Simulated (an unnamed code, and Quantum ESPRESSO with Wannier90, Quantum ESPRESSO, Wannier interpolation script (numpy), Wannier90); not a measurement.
**Do two codes agree on the Hall response of Ni?**

The same cell of Ni goes through two programs. Which numbers are robust?

Main program and level: unnamed code, and Quantum ESPRESSO with Wannier90; PBE, plane waves, spinors with spin–orbit coupling; Wannier interpolation.

**What experiment says.** Anomalous Hall conductivity: -646 S/cm (counted along the magnetisation); bulk nickel, as quoted in X. Wang, D. Vanderbilt, J. R. Yates and I. Souza, arXiv:0708.0858 (2007), Table II.

Most raw output is cut from this account.

## Step 1: Set-up

The structure is cubic, space group Fm-3m (No. 225). Conventional cell: a = 3.524 Å, b = 3.524 Å, c = 3.524 Å, α = 90.00°, β = 90.00°, γ = 90.00°. Nearest to Ni lie 12 Ni at 2.49 Å.

The cell is taken from the Crystallography Open Database. 

## Step 2: Self-consistent run, the unnamed code

Anomalous and spin Hall currents need spin–orbit coupling here, so the states are spinors from the start. The run fixes the density and the energy scale for the windows of the Wannier step. With the coupling on, the direction of the moments lowers the symmetry and decides which components may be finite. A path through the zone is solved too, as a test for the model.

Starting order: parallel moments, majority spin along (0.71, 0.71, 0.00).

Contents of input.yaml:

```yaml
crystal:
  lattice:
    - [0.0, 1.761935, 1.761935]
    - [1.761935, 0.0, 1.761935]
    - [1.761935, 1.761935, 0.0]
  atoms:
    - { symbol: Ni, position: [0.0, 0.0, 0.0], spin: 0.8, spin_axis: [0.70710678, 0.70710678, 0.0] }
kpoints:
  mp_grid: { grid: [10, 10, 10] }
  band_path:
    path:
      - [0.0, 0.0, 0.0]
      - [0.5, 0.0, 0.5]
      - [0.625, 0.25, 0.625]
      - [0.375, 0.375, 0.75]
      - [0.0, 0.0, 0.0]
      - [0.5, 0.5, 0.5]
    npoints: 15
scf:
  occupations: { method: fermi_dirac, width: 0.05 }
  n_extra_bands: 10
  max_iter: 120
hamiltonian:
  xc: pbe
  pseudopotentials: { kind: nc_fr }
magnetization:
  noncollinear: true
  spin_orbit: true
basis:
  ecutwfc: 1070.0
output:
  write_bands: true
  eigenvalues: true
checkpoint:
  write: ck
```

Started as:

```console
$ dft run input.yaml --threads 4 --pin off --max-ram 8192MiB --backend cpu --events-out ev --progress --plain --runs-dir out
```

Elapsed: 29 s, on 4 threads of Arm Neoverse N1, shared host; peak memory 0.53 GiB.

This step gave:

| Item | Value |
| --- | --- |
| Fermi energy | 18.50 eV |
| magnetization | 0.7237 μB |

The run ends ferromagnetic, in the typed pattern.

The cutoff lies under the one recommended for these potentials, to save time; total energies need not be converged at it.

## Step 3: Wannier functions

The dense sums are done on a tight-binding model made from this coarse mesh. The frozen window covers the Fermi energy, where the model has to be best; the outer window reaches high to give the trial orbitals states to project on.

Trial orbitals: Ni 4s, Ni 4p and Ni 3d (18 spinor functions). The windows are counted from the Fermi energy of the run before: outer to 48.0 eV above it, frozen to 3.0 eV.

input.yaml, the sections that differ from step 2:

```yaml
kpoints:
  mp_grid: { grid: [10, 10, 10] }
checkpoint:
  read: ck
  post_process_only: true
output:
  wannier:
    kmesh: [7, 7, 7]
    projections:
      - { species: Ni, l: s, shell: 4 }
      - { species: Ni, l: p, shell: 4 }
      - { species: Ni, l: d, shell: 3 }
    seedname: w
    disentanglement:
      window: [9.21, 66.5]
      frozen_window: [9.21, 21.5]
      conv_tol: 1.0e-07
      mix: 0.5
    minimise: true
    conv_tol: 1.0e-05
    max_iter: 1500
    write_tb: true
    ahc: { kmesh: [21, 21, 21], sigma_tolerance_s_per_cm: 10.0 }
# crystal, scf, hamiltonian, magnetization, basis: as in step 2
```

Elapsed: 2.7 min, on 4 threads; peak memory 1 GiB.

Read from the output:

| Quantity | Value |
| --- | --- |
| gauge-invariant spread | 9.514 Å² |
| total spread | 12.21 Å² |
| line searches of the spread | 57 |
| subspace iterations | 73 |
| mean miss of frozen states between mesh points | 0.007134 eV |

## Step 4: Berry-phase sums

The Berry curvature peaks sharply where spin–orbit coupling splits states near the Fermi energy, so the sum is repeated on finer meshes, and a temperature smooths the occupation step.

A script picks the subspace from the projections, lowers the spread by a short descent, and takes spin and orbital operators from the orthonormalised projections. Pairs of states closer than 0.02 eV are damped in the spin and orbital sums (the key broadening serves the optics alone). Meshes are rounded to multiples of the Wannier mesh, and the results are averaged over the point group, which imposes its zeros and equalities. The tops of the windows are set anew from the energies on the Wannier mesh. Vectors are given as (σ_yz, σ_zx, σ_xy). The axis is that of the majority spin, which the programs print as a positive magnetization (up less down electrons); the magnetic moment of electrons points against their spin, so papers that count along it give the other sign.

Contents of berry.in:

```
seed = w
model = projections
fermi_energy = 18.50461
temperature = 300
threads = 4
electrons = 10
moments = 0.521 0.521 -0.000
meshes = 42 42 42  84 84 84  126 126 126
reduce_mesh = true
outer_window = 9.21 59.97
frozen_window = 9.21 21.50
subspace_iterations = 15
spread_steps = 150
start = atomic
broadening = 0.2
plane = -0.0 -0.5 -0.5  0 1 0  0 0 1
plane_points = 61
node_window = 0.2
node_mesh = 14
tight_binding_limit = true
bands_file = bands.tsv
path = 0 0 0  0.5 0 0.5  0.625 0.25 0.625  0.375 0.375 0.75  0 0 0  0.5 0.5 0.5
check_window = 1.5
```

Started as:

```console
$ python berry.py berry.in
```

The job ended after 3.1 min (4 threads; peak memory 0.49 GiB).

The model follows the run's bands within 1.5 eV of the Fermi energy to 12 meV r.m.s. and 102 meV at worst, inside the 50 and 400 meV that were set as limits.

On the meshes from coarse to fine the Hall conductivity along the spin axis at 300 K reads 1751, 1986 and 1887 S/cm. The last step changes it by about 5 %.

T = 300 K, mesh [126, 126, 126]. The anomalous Hall conductivity, yz = zx by shift of the Fermi energy, zero at the neutral filling:

| shift of the Fermi energy (eV) | anomalous Hall conductivity, yz = zx (S/cm) |
| --- | --- |
| -1.50 | -492 |
| -1.40 | -362 |
| -1.30 | -420 |
| -1.20 | -572 |
| -1.10 | -963 |
| -1.00 | -1387 |
| -0.90 | -1805 |
| -0.80 | -1944 |
| -0.65 | -1027 |
| -0.55 | -424 |
| -0.45 | -207 |
| -0.35 | -16.1 |
| -0.25 | 258 |
| -0.15 | 708 |
| -0.05 | 1254 |
| 0.00 | 1335 |
| 0.05 | 1249 |
| 0.15 | 987 |
| 0.25 | 773 |
| 0.35 | 497 |
| 0.45 | 250 |
| 0.55 | 173 |
| 0.65 | 134 |
| 0.80 | 98.3 |
| 0.90 | 81.9 |
| 1.00 | 69.4 |
| 1.10 | 59.6 |
| 1.20 | 51.7 |
| 1.30 | 45.3 |
| 1.40 | 40 |
| 1.50 | 35.6 |

## Step 5: SCF on spinors, Quantum ESPRESSO

The second program starts from the same cell and the same pattern of moments (typed as fractions of the valence charge, somewhat larger).

Starting order: parallel moments, majority spin along (0.71, 0.71, 0.00).

Contents of scf.in:

```
&control
  calculation = 'scf', prefix = 'w', outdir = './tmp', pseudo_dir = './pseudo'
/
&system
  ibrav = 0, nat = 1, ntyp = 1
  ecutwfc = 83
  occupations = 'smearing', smearing = 'fd', degauss = 0.003675
  nbnd = 29
  noncolin = .true., lspinorb = .true.
  starting_magnetization(1) = 0.067, angle1(1) = 90.0000, angle2(1) = 45.0000
/
&electrons
  conv_thr = 1e-09, mixing_beta = 0.4, mixing_mode = 'plain', electron_maxstep = 100
/
CELL_PARAMETERS angstrom
 0.00000000 1.76193500 1.76193500
 1.76193500 0.00000000 1.76193500
 1.76193500 1.76193500 0.00000000
ATOMIC_SPECIES
 Ni 1.0 Ni.upf
ATOMIC_POSITIONS crystal
 Ni 0.00000000 0.00000000 0.00000000
K_POINTS automatic
 10 10 10 0 0 0
```

Started as:

```console
$ OMP_NUM_THREADS=1 mpirun -n 4 pw.x -nk 4 -in scf.in > scf.out
```

Read from the output:

| Item | Value |
| --- | --- |
| Fermi energy | 18.50 eV |
| magnetization | 0.51, 0.51, 0 μB |
| absolute magnetization | 0.82 μB |

The run ends ferromagnetic, in the typed pattern.

## Step 6: Non-self-consistent run

This interface needs every point of a uniform mesh, without symmetry, and many empty states for the outer window.

Contents of nscf.in:

```
&control
  calculation = 'nscf', prefix = 'w', outdir = './tmp', pseudo_dir = './pseudo', verbosity = 'low'
/
&system
  ibrav = 0, nat = 1, ntyp = 1
  ecutwfc = 83
  occupations = 'smearing', smearing = 'fd', degauss = 0.003675
  nbnd = 46
  noncolin = .true., lspinorb = .true.
  starting_magnetization(1) = 0.067, angle1(1) = 90.0000, angle2(1) = 45.0000
  nosym = .true., noinv = .true.
/
&electrons
  conv_thr = 1e-09, mixing_beta = 0.4, mixing_mode = 'plain', electron_maxstep = 100, diago_full_acc = .true.
/
CELL_PARAMETERS angstrom
 0.00000000 1.76193500 1.76193500
 1.76193500 0.00000000 1.76193500
 1.76193500 1.76193500 0.00000000
ATOMIC_SPECIES
 Ni 1.0 Ni.upf
ATOMIC_POSITIONS crystal
 Ni 0.00000000 0.00000000 0.00000000
K_POINTS crystal
343
 0.0000000000 0.0000000000 0.0000000000 0.00291545
 0.0000000000 0.0000000000 0.1428571429 0.00291545
 0.0000000000 0.0000000000 0.2857142857 0.00291545
 ... (the rest of the uniform mesh)
```

Started as:

```console
$ OMP_NUM_THREADS=1 mpirun -n 4 pw.x -nk 4 -in nscf.in > nscf.out
```

Hardware: 4 MPI ranks.

## Step 7: The interface to Wannier90

Overlaps between neighbouring points give spreads and the position operator; the spin matrices serve the spin current.

Contents of pw2wan.in:

```
&inputpp
  outdir = './tmp', prefix = 'w', seedname = 'w'
  write_mmn = .true., write_amn = .true., write_spn = .true., spn_formatted = .true., write_uHu = .true.
/
```

Started as:

```console
$ OMP_NUM_THREADS=1 mpirun -n 4 pw2wannier90.x -in pw2wan.in > pw2wannier90.out
```

## Step 8: Wannier90

The subspace is chosen for smoothness across the zone with the frozen states kept; with no localisation steps the functions are the projections of the trial orbitals on that subspace.

Contents of w.win:

```
num_wann = 18
num_bands = 38
exclude_bands = 1-8
dis_win_max = 59.91
dis_froz_max = 21.5
dis_num_iter = 100
dis_conv_tol = 1e-7
dis_mix_ratio = 0.8
num_iter = 0
conv_tol = 1e-6
conv_window = 4
num_print_cycles = 50
guiding_centres = true
spinors = true
spn_formatted = true
write_u_matrices = true
begin projections
f=0.000000,0.000000,0.000000:s;p;d
end projections
begin unit_cell_cart
ang
 0.00000000 1.76193500 1.76193500
 1.76193500 0.00000000 1.76193500
 1.76193500 1.76193500 0.00000000
end unit_cell_cart
begin atoms_frac
Ni 0.00000000 0.00000000 0.00000000
end atoms_frac
mp_grid = 7 7 7
begin kpoints
 0.0000000000 0.0000000000 0.0000000000
 0.0000000000 0.0000000000 0.1428571429
 0.0000000000 0.0000000000 0.2857142857
 ... (the rest of the uniform mesh)
end kpoints
```

Started as:

```console
$ OMP_NUM_THREADS=1 mpirun -n 4 wannier90.x w > wannier90.out
```

This step gave:

```yaml
gauge_invariant_spread: 10.50 Å²
diagonal_spread: 4.12e-5 Å²
off_diagonal_spread: 9.628 Å²
total_spread: 20.13 Å²
```

Interpolated by postw90 (geninterp) along a path through the zone, the model misses the run's bands near the Fermi energy by 18 meV r.m.s. (183 meV at most).

## Step 9: Interpolation on dense meshes

The same sums are made on Wannier90's model.

A script takes Wannier90's subspace and gauge as they are, with no iterations of its own, and reads the exact spin matrices. Pairs of states closer than 0.02 eV are damped in the spin and orbital sums (the key broadening serves the optics alone). Meshes are rounded to multiples of the Wannier mesh, and the results are averaged over the point group, which imposes its zeros and equalities. Vectors are given as (σ_yz, σ_zx, σ_xy). The axis is that of the majority spin, which the programs print as a positive magnetization (up less down electrons); the magnetic moment of electrons points against their spin, so papers that count along it give the other sign.

Contents of berry.in:

```
seed = w
model = wannier90
reduce_mesh = true
fermi_energy = 18.50483
temperature = 300
threads = 4
electrons = 10
moments = 0.540 0.540 0.000
meshes = 42 42 42  84 84 84  126 126 126
outer_window = 9.16 59.91
frozen_window = 9.16 21.5
broadening = 0.1
plane = -0.0 -0.5 -0.5  0 1 0  0 0 1
plane_points = 61
node_window = 0.2
node_mesh = 14
```

Started as:

```console
$ python berry.py berry.in
```

It took 2.6 min on 4 threads; peak memory 0.39 GiB; 9.5 min of CPU time.

The model follows the run's bands within 1.5 eV of the Fermi energy to 18 meV r.m.s. and 183 meV at worst, inside the 50 and 400 meV that were set as limits.

On the meshes from coarse to fine the Hall conductivity along the spin axis at 300 K reads 1739, 1984 and 1928 S/cm. The last step changes it by about 3 %.

## Step 10: The two chains compared

Potentials: norm-conserving in the unnamed code, norm-conserving in Quantum ESPRESSO (the same PseudoDojo files). Cutoffs 1070 and 1129.3 eV, self-consistent meshes 10×10×10 and 10×10×10, smearing 0.05 and 0.05 eV.

| quantity | unnamed code | Quantum ESPRESSO |
| --- | --- | --- |
| Hall conductivity along the spin axis (S/cm) | 1888 | 1928 |
| miss along the path near the Fermi energy, r.m.s. (eV) | 0.01230 | 0.018 |

The runs together, line yz. Table of anomalous Hall conductivity, yz by shift of the Fermi energy, zero at the neutral filling:

| shift of the Fermi energy (eV) | unnamed code (S/cm) | Quantum ESPRESSO (S/cm) |
| --- | --- | --- |
| -1.50 | -492 | -470 |
| -1.40 | -362 | -343 |
| -1.35 | -348 | -349 |
| -1.25 | -489 | -456 |
| -1.20 | -572 | -533 |
| -1.10 | -963 | -933 |
| -1.00 | -1387 | -1389 |
| -0.95 | -1609 | -1614 |
| -0.85 | -1918 | -1873 |
| -0.75 | -1854 | -1777 |
| -0.70 | -1535 | -1491 |
| -0.60 | -623 | -621 |
| -0.55 | -424 | -421 |
| -0.45 | -207 | -204 |
| -0.35 | -16.1 | 0.4 |
| -0.30 | 105 | 125 |
| -0.20 | 460 | 474 |
| -0.10 | 1004 | 1061 |
| -0.05 | 1254 | 1336 |
| 0.00 | 1335 | 1363 |
| 0.05 | 1249 | 1221 |
| 0.10 | 1094 | 1063 |
| 0.20 | 901 | 885 |
| 0.30 | 637 | 623 |
| 0.35 | 497 | 484 |
| 0.45 | 250 | 242 |
| 0.55 | 173 | 170 |
| 0.60 | 152 | 149 |
| 0.70 | 120 | 119 |
| 0.75 | 108 | 108 |
| 0.85 | 89.6 | 89 |
| 0.95 | 75.3 | 75 |
| 1.00 | 69.4 | 69.2 |
| 1.10 | 59.6 | 59.4 |
| 1.20 | 51.7 | 51.6 |
| 1.25 | 48.3 | 48.2 |
| 1.35 | 42.5 | 42.4 |
| 1.40 | 40 | 39.9 |
| 1.50 | 35.6 | 35.3 |

## Step 11: Size in conductance quanta

The volume an atom is 10.94 Å³, and its cube root, d = 2.22 Å, serves as a length scale. One conductance quantum over that length gives (e²/h)/d = 3.874×10⁻⁵ S / 2.22×10⁻⁸ cm = 1745 S/cm. The computed 1928 S/cm is 1.10 of that. For a sample with a resistivity of 50 μΩ cm (σ = 2×10⁴ S/cm, a value assumed for the example) the Hall angle would be 1928/20000 = 9.6 %.

## Step 12: Summary of results

- Hall conductivity along the spin axis, the unnamed code: 1888 S/cm
- Hall conductivity along the spin axis, Quantum ESPRESSO: 1928 S/cm

The Hall conductivities, 1888 and 1928, differ by 2.1 % of the larger, which lies inside the last mesh step of the sums (99), so no difference between the programs is shown. A shift of the Fermi energy by ±0.1 eV moves the largest component of the unnamed-code model between 1004 and 1335 S/cm. Leaving out the off-diagonal position elements (the tight-binding limit) moves the Hall vector by 0.018 %. Over the scan the two curves (yz) lie furthest apart at a shift of -0.05 eV (1254 against 1336), which is 4.2 % of the larger curve's peak. Both models are summed by one script on like meshes, so this tests the states and the Wannier functions, not the sum. The spin operators differ too: projected for the unnamed code, exact for Quantum ESPRESSO. postw90, at 0 K, on coarse meshes and at the typed Fermi energy, gives a Hall vector of (902, 902, -4) S/cm on 35×35×35; sums at 0 K on such meshes scatter widely, and this one lies far from the dense value. The self-consistent runs give net moments of 0.72 and 0.72 μB a cell. No headline spin Hall value is taken, since the listed components don't have their spin along these moments. Only the intrinsic part is computed; wherever there are carriers, scattering adds side-jump and skew parts of either sign. The typed magnetic state was kept.

Computed beside measured (counted along the magnetisation):

| run | computed (S/cm) | measured | ratio |
| --- | --- | --- | --- |
| unnamed code | -1888 | -646 | 2.92 |
| Quantum ESPRESSO | -1928 | -646 | 2.98 |

Verdict: The last run gives 2.98 of the measured value, a clear miss. The cited paper computes -2203 S/cm itself, close to the value here, so the miss is not peculiar to this run. The direction of the moments in the measurement isn't matched here. Measured values hold side-jump and skew-scattering parts, disorder and temperature, and differ between samples; the intrinsic part is sensitive to where the functional puts states near the Fermi energy.

[Logs and program files are shortened in this print: banners, set-up blocks, solver, clock and traceback lines can be left out without a mark of their own.]

[Logs are printed without paths, hosts, clocks, repeated set-up lines and the standing remarks that a program may print on its own settings, such as how far it seeks lower states.]

[Hosts, paths, dates, database ids (printed as entryN), source tags and the programs' standing remarks are cut or masked in the printed files.]

[Where a cell is said to come from a database of computed structures, the database is the Materials Project.]

[Lattice constants of own cells that a recipe calls measured were typed without a cited source.]

[This study's Quantum ESPRESSO runs used version 7.5.]
